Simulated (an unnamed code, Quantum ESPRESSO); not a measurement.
## InAs (Fm-3m): zone-centre phonons

Which modes does InAs (Fm-3m) have at the zone centre?

Main program and level: Quantum ESPRESSO 7.5; DFT LDA, scalar-relativistic, plane waves, PseudoDojo stringent norm-conserving pseudopotentials.

Most raw output is cut from this account.

**1. Starting point**

Symmetry: Fm-3m, No. 225, cubic system. Conventional cell: a = 5.755 Å, b = 5.755 Å, c = 5.755 Å, α = 90.00°, β = 90.00°, γ = 90.00°. Nearest to In lie 6 As at 2.88 Å. As has 6 In at 2.88 Å nearest. Farther neighbours are not listed.

**2. A first look**

Before anything dear is run, a loose run with smearing shows whether this is a metal and how far the cell is from rest.

The input, probe.in:

```
&control
   calculation = 'scf'
   prefix = 'x'
   outdir = './tmp'
   pseudo_dir = './pseudo'
   tprnfor = .true.
   tstress = .true.
   verbosity = 'high'
/
&system
   ibrav = 2
   celldm(1) = 10.87463307
   nat = 2
   ntyp = 2
   ecutwfc = 100.0
   occupations = 'smearing'
   smearing = 'gaussian'
   degauss = 0.01
/
&electrons
   conv_thr = 1.0d-07
   mixing_beta = 0.7
   electron_maxstep = 100
/
ATOMIC_SPECIES
 In    114.8180  In.upf
 As     74.9216  As.upf
ATOMIC_POSITIONS crystal
 In     0.500000000   0.500000000   0.500000000
 As     0.000000000   0.000000000   0.000000000
K_POINTS automatic
 6 6 6 0 0 0
```

Started as:

```sh
$ OMP_NUM_THREADS=1 mpirun -n 4 pw.x -nk 4 -in probe.in > probe.out
```

Read from the output:

| Property | Result |
| --- | --- |
| volume per atom | 23.82 Å³ |
| pressure | -5.194 GPa |
| gap on the k-mesh | 0 eV |

No gap opens on this mesh, so smearing is kept; the start stands at -5.2 GPa.

**3. Relaxing the cell and atoms**

The relaxation runs at a cutoff a fifth above that of the response, since stress converges more slowly with the basis than frequencies do. Forces and stress are brought to rest with tight thresholds.

The input, relax.in:

```
&control
   calculation = 'vc-relax'
   prefix = 'x'
   outdir = './tmp'
   pseudo_dir = './pseudo'
   tprnfor = .true.
   tstress = .true.
   forc_conv_thr = 2.0d-05
   etot_conv_thr = 1.0d-07
   nstep = 40
/
&system
   ibrav = 2
   celldm(1) = 10.87463307
   nat = 2
   ntyp = 2
   ecutwfc = 120
   occupations = 'smearing'
   smearing = 'mv'
   degauss = 0.02
/
&electrons
   conv_thr = 1.0d-11
   mixing_beta = 0.7
   electron_maxstep = 100
/
&ions
/
&cell
   press_conv_thr = 0.2
/
ATOMIC_SPECIES
 In    114.8180  In.upf
 As     74.9216  As.upf
ATOMIC_POSITIONS crystal
 In     0.500000000   0.500000000   0.500000000
 As     0.000000000   0.000000000   0.000000000
K_POINTS automatic
 10 10 10 0 0 0
```

Started as:

```sh
$ OMP_NUM_THREADS=1 mpirun -n 4 pw.x -nk 4 -in relax.in > relax.out
```

Step by step:

| step | energy less that of the first step (eV) | largest force (eV/Å) | pressure (GPa) | volume (Å³) |
| --- | --- | --- | --- | --- |
| 1 | 0.0000 | 0.0000 | -5.15 | 47.64 |
| 2 | -0.0344 | 0.0000 | -3.70 | 46.40 |
| 3 | -0.0622 | 0.0000 | -1.08 | 44.58 |
| 4 | -0.0643 | 0.0000 | 0.12 | 43.87 |
| 5 | -0.0644 | 0.0000 | 0.00 | 43.94 |
| 6 | -0.0644 | 0.0000 | 0.00 | 43.94 |
| 7 | -0.0638 | 0.0000 | -0.01 | 43.94 |

| conventional cell, symmetrised | before | after | change |
| --- | --- | --- | --- |
| a (Å) | 5.755 | 5.602 | -2.7 % |
| b (Å) | 5.755 | 5.602 | -2.7 % |
| c (Å) | 5.755 | 5.602 | -2.7 % |
| volume (Å³/atom) | 23.82 | 21.97 | -7.8 % |

The relaxed structure:

```
CELL_PARAMETERS angstrom
-2.80080 0.00000 2.80080
0.00000 2.80080 2.80080
-2.80080 2.80080 0.00000
ATOMIC_POSITIONS crystal
In 0.50000 0.50000 0.50000
As 0.00000 0.00000 0.00000
```

The last row of the table of steps is pw.x's closing run on a basis chosen anew for the final cell, so its energy can jump.

Read from the output:

| Property | Result |
| --- | --- |
| volume per atom | 21.97 Å³ |
| pressure | -0.005 GPa |

The volume changes by -7.8 % from the cell with which this run began.

**4. Self-consistent run for the response**

The response is built on this ground state, so it is converged far tighter than an energy would need. Smearing stays on, as the first look found no gap above 0.3 eV.

The input, scf.in:

```
&control
   calculation = 'scf'
   prefix = 'x'
   outdir = './tmp'
   pseudo_dir = './pseudo'
   tprnfor = .true.
   tstress = .true.
/
&system
   ibrav = 2
   celldm(1) = 10.58548821
   nat = 2
   ntyp = 2
   ecutwfc = 100.0
   occupations = 'smearing'
   smearing = 'mv'
   degauss = 0.02
/
&electrons
   conv_thr = 1.0d-12
   mixing_beta = 0.7
   electron_maxstep = 100
/
ATOMIC_SPECIES
 In    114.8180  In.upf
 As     74.9216  As.upf
ATOMIC_POSITIONS crystal
 In     0.500000000   0.500000000   0.500000000
 As     0.000000000   0.000000000   0.000000000
K_POINTS automatic
 12 12 12 0 0 0
```

Started as:

```sh
$ OMP_NUM_THREADS=1 mpirun -n 4 pw.x -nk 4 -in scf.in > scf.out
```

This step gave:

```
pressure : -0.1630 GPa
```

The cell stands at -0.16 GPa, close enough for phonons.

**5. Linear response at Γ**

At q = 0 one unit cell holds all displacements; symmetry groups them into irreducible representations that are solved one by one. With smeared occupations no response to a homogeneous field can be asked.

The input, ph.in:

```
phonons
&inputph
   prefix = 'x'
   outdir = './tmp'
   fildyn = 'g.dyn'
   tr2_ph = 1.0d-18
   alpha_mix(1) = 0.4
   nmix_ph = 8
/
0.000000000000 0.000000000000 0.000000000000
```

Started as:

```sh
$ OMP_NUM_THREADS=1 mpirun -n 4 ph.x -nk 4 -in ph.in > ph.out
```

Numbers from this step:

| Property | Result |
| --- | --- |
| largest acoustic frequency at the zone centre before the sum rule | 5.51 cm⁻¹ |
| highest optical zone-centre mode (no LO-TO term) | 127.0 cm⁻¹ |
| lowest optical zone-centre mode | 127.0 cm⁻¹ |

The acoustic modes at Γ come out as far as 5.5 cm⁻¹ from zero, where they should vanish, a small numerical error.

**6. Zone-centre analysis**

A rigid shift of the crystal must cost nothing, but grids and finite bases break this; the acoustic sum rule is imposed before the matrix is diagonalised again.

The input, dynmat.in:

```
&input
   fildyn = 'g.dyn'
   asr = 'simple'
   fileig = 'dynmat.eig'
/
```

Started as:

```sh
$ dynmat.x -in dynmat.in > dynmat.out
```

Numbers from this step:

| Item | Value |
| --- | --- |
| highest optical zone-centre mode (no LO-TO term) | 126.8 cm⁻¹ |
| lowest optical zone-centre mode | 126.8 cm⁻¹ |

Unit eigenvectors of the mass-weighted matrix after the sum rule; no LO-TO term. The modes at Γ (shares of kinetic energy by element, %):

```csv
mode,frequency (cm⁻¹),symmetry,In %,As %
1,0.0,acoustic,61,39
2,0.0,acoustic,61,39
3,0.0,acoustic,61,39
4,126.8,T1u,39,61
5,126.8,T1u,39,61
6,126.8,T1u,39,61
```

Displacements in mode 6 (126.8 cm⁻¹), the largest set to 1:
```
In1 -0.65  0.00  0.00
As2  1.00  0.00  0.00
```

The rule moves no optical mode by more than 0.2 cm⁻¹.

**7. Sum rules set otherwise: a sum rule for molecules or wires on a crystal**

This rule also removes rotations, which suits wires and not a crystal; it is tried to see the harm.

The input, dynmat.in:

```
&input
   fildyn = 'g.dyn'
   asr = 'one-dim'
   fileig = 'dynmat.eig'
/
```

Started as:

```sh
$ dynmat.x -in dynmat.in > dynmat.out
```

The program raised no error, yet the settings are not those of a careful run.

The fault: a sum rule for molecules or wires on a crystal; 1 optical mode is projected out to zero frequency, as if it were a rotation.

For a crystal the rule has to be 'simple' or 'crystal'.

Zone-centre frequencies as printed; negative means imaginary. Modes:

| mode | frequency (cm⁻¹) |
| --- | --- |
| 1 | 0 |
| 2 | 0 |
| 3 | 0 |
| 4 | 0 |
| 5 | 127 |
| 6 | 127 |

**8. Sum rules set otherwise (asr no)**

Without the rule the raw error of the acoustic modes shows.

The input, dynmat.in:

```
&input
   fildyn = 'g.dyn'
   asr = 'no'
   fileig = 'dynmat.eig'
/
```

Started as:

```sh
$ dynmat.x -in dynmat.in > dynmat.out
```

Read from the output:

* highest optical zone-centre mode (no LO-TO term): 127.0 cm⁻¹
* lowest optical zone-centre mode: 127.0 cm⁻¹

Zone-centre frequencies as printed; negative means imaginary. Modes:

| mode | frequency (cm⁻¹) |
| --- | --- |
| 1 | 5.51 |
| 2 | 5.51 |
| 3 | 5.51 |
| 4 | 127 |
| 5 | 127 |
| 6 | 127 |

Against the first rule no mode moves by more than 5.6 cm⁻¹.

**9. Cross-check with the unnamed code**

The same cell goes through another code, with its own cutoff. The potentials differ. Its k mesh is centred on Γ.

This step: DFT LDA, scalar-relativistic, plane waves, norm-conserving pseudopotentials of its library (PseudoDojo's, some remade) (unnamed code).

The input, input.yaml:

```yaml
crystal:
  lattice:
    - [-2.8007995642, 0.0, 2.8007995642]
    - [0.0, 2.8007995642, 2.8007995642]
    - [-2.8007995642, 2.8007995642, 0.0]
  atoms:
    - { symbol: In, position: [0.5, 0.5, 0.5] }
    - { symbol: As, position: [0.0, 0.0, 0.0] }
kpoints:
  mp_grid: { grid: [12, 12, 12] }
hamiltonian:
  xc: lda
  pseudopotentials: { kind: nc, accuracy: standard }
scf:
  occupations: { method: cold, width: 0.27211 }
output:
  eigenvalues: true
phonons:
  method: dfpt
```

Started as:

```sh
$ dft run input.yaml --threads 4 --pin off --max-ram 8192MiB --backend cpu --events-out ev --progress --plain --runs-dir out
```

The job ended after 27 s (4 threads; peak memory 1.5 GiB).

This step gave:

* sum-rule residual before enforcement: 7.44e-5 eV/Å²
* highest optical zone-centre mode (no LO-TO term): 126.1 cm⁻¹
* lowest optical zone-centre mode: 126.1 cm⁻¹

**10. The two compared: QE PseudoDojo stringent and the unnamed code, library NC**

Worked out from the results:

```yaml
root_mean_square_difference: 0.71 cm⁻¹
largest_difference: 0.71 cm⁻¹
```

Frequencies side by side, by row:

```csv
q (reciprocal lattice),mode,QE PseudoDojo stringent (cm⁻¹),"unnamed code, library NC (cm⁻¹)"
0 0 0,1,0,0
0 0 0,2,0,0
0 0 0,3,0,0
0 0 0,4,126.8,126.1
0 0 0,5,126.8,126.1
0 0 0,6,126.8,126.1
```

At the zone centre the largest difference (acoustic modes at Γ apart) is 0.6 % of the highest mode.

**11. What came out**

* space group after relaxation: Fm-3m
* volume per atom: 22.0 Å³
* highest optical zone-centre mode (no LO-TO term): 126.8 cm⁻¹
* imaginary optical modes at the zone centre (no q mesh in this session): none
* largest difference from the unnamed code, library NC: 0.71 cm⁻¹

At the LDA level the optical modes of InAs (Fm-3m) at the zone centre lie at 127 cm⁻¹. QE PseudoDojo stringent and the unnamed code, library NC agree to 0.71 cm⁻¹ (0.6 % of the highest mode compared) on all solved modes but the acoustic ones at Γ, without the LO-TO term. These are harmonic frequencies at zero temperature: anharmonic shifts and linewidths and thermal expansion are left out. In a metal the frequencies hang on the k mesh and the smearing, most of all near Kohn anomalies. The structure comes from a database and need not be the phase that is stable at ambient conditions.

[Host names and launcher messages were left out of these logs when they were recorded.]

[Logs are printed without paths, hosts, clocks, repeated set-up lines and the standing remarks that a program may print on its own settings, such as how far it seeks lower states.]

[Hosts, paths, dates, database ids (printed as entryN), source tags and the programs' standing remarks are cut or masked in the printed files.]
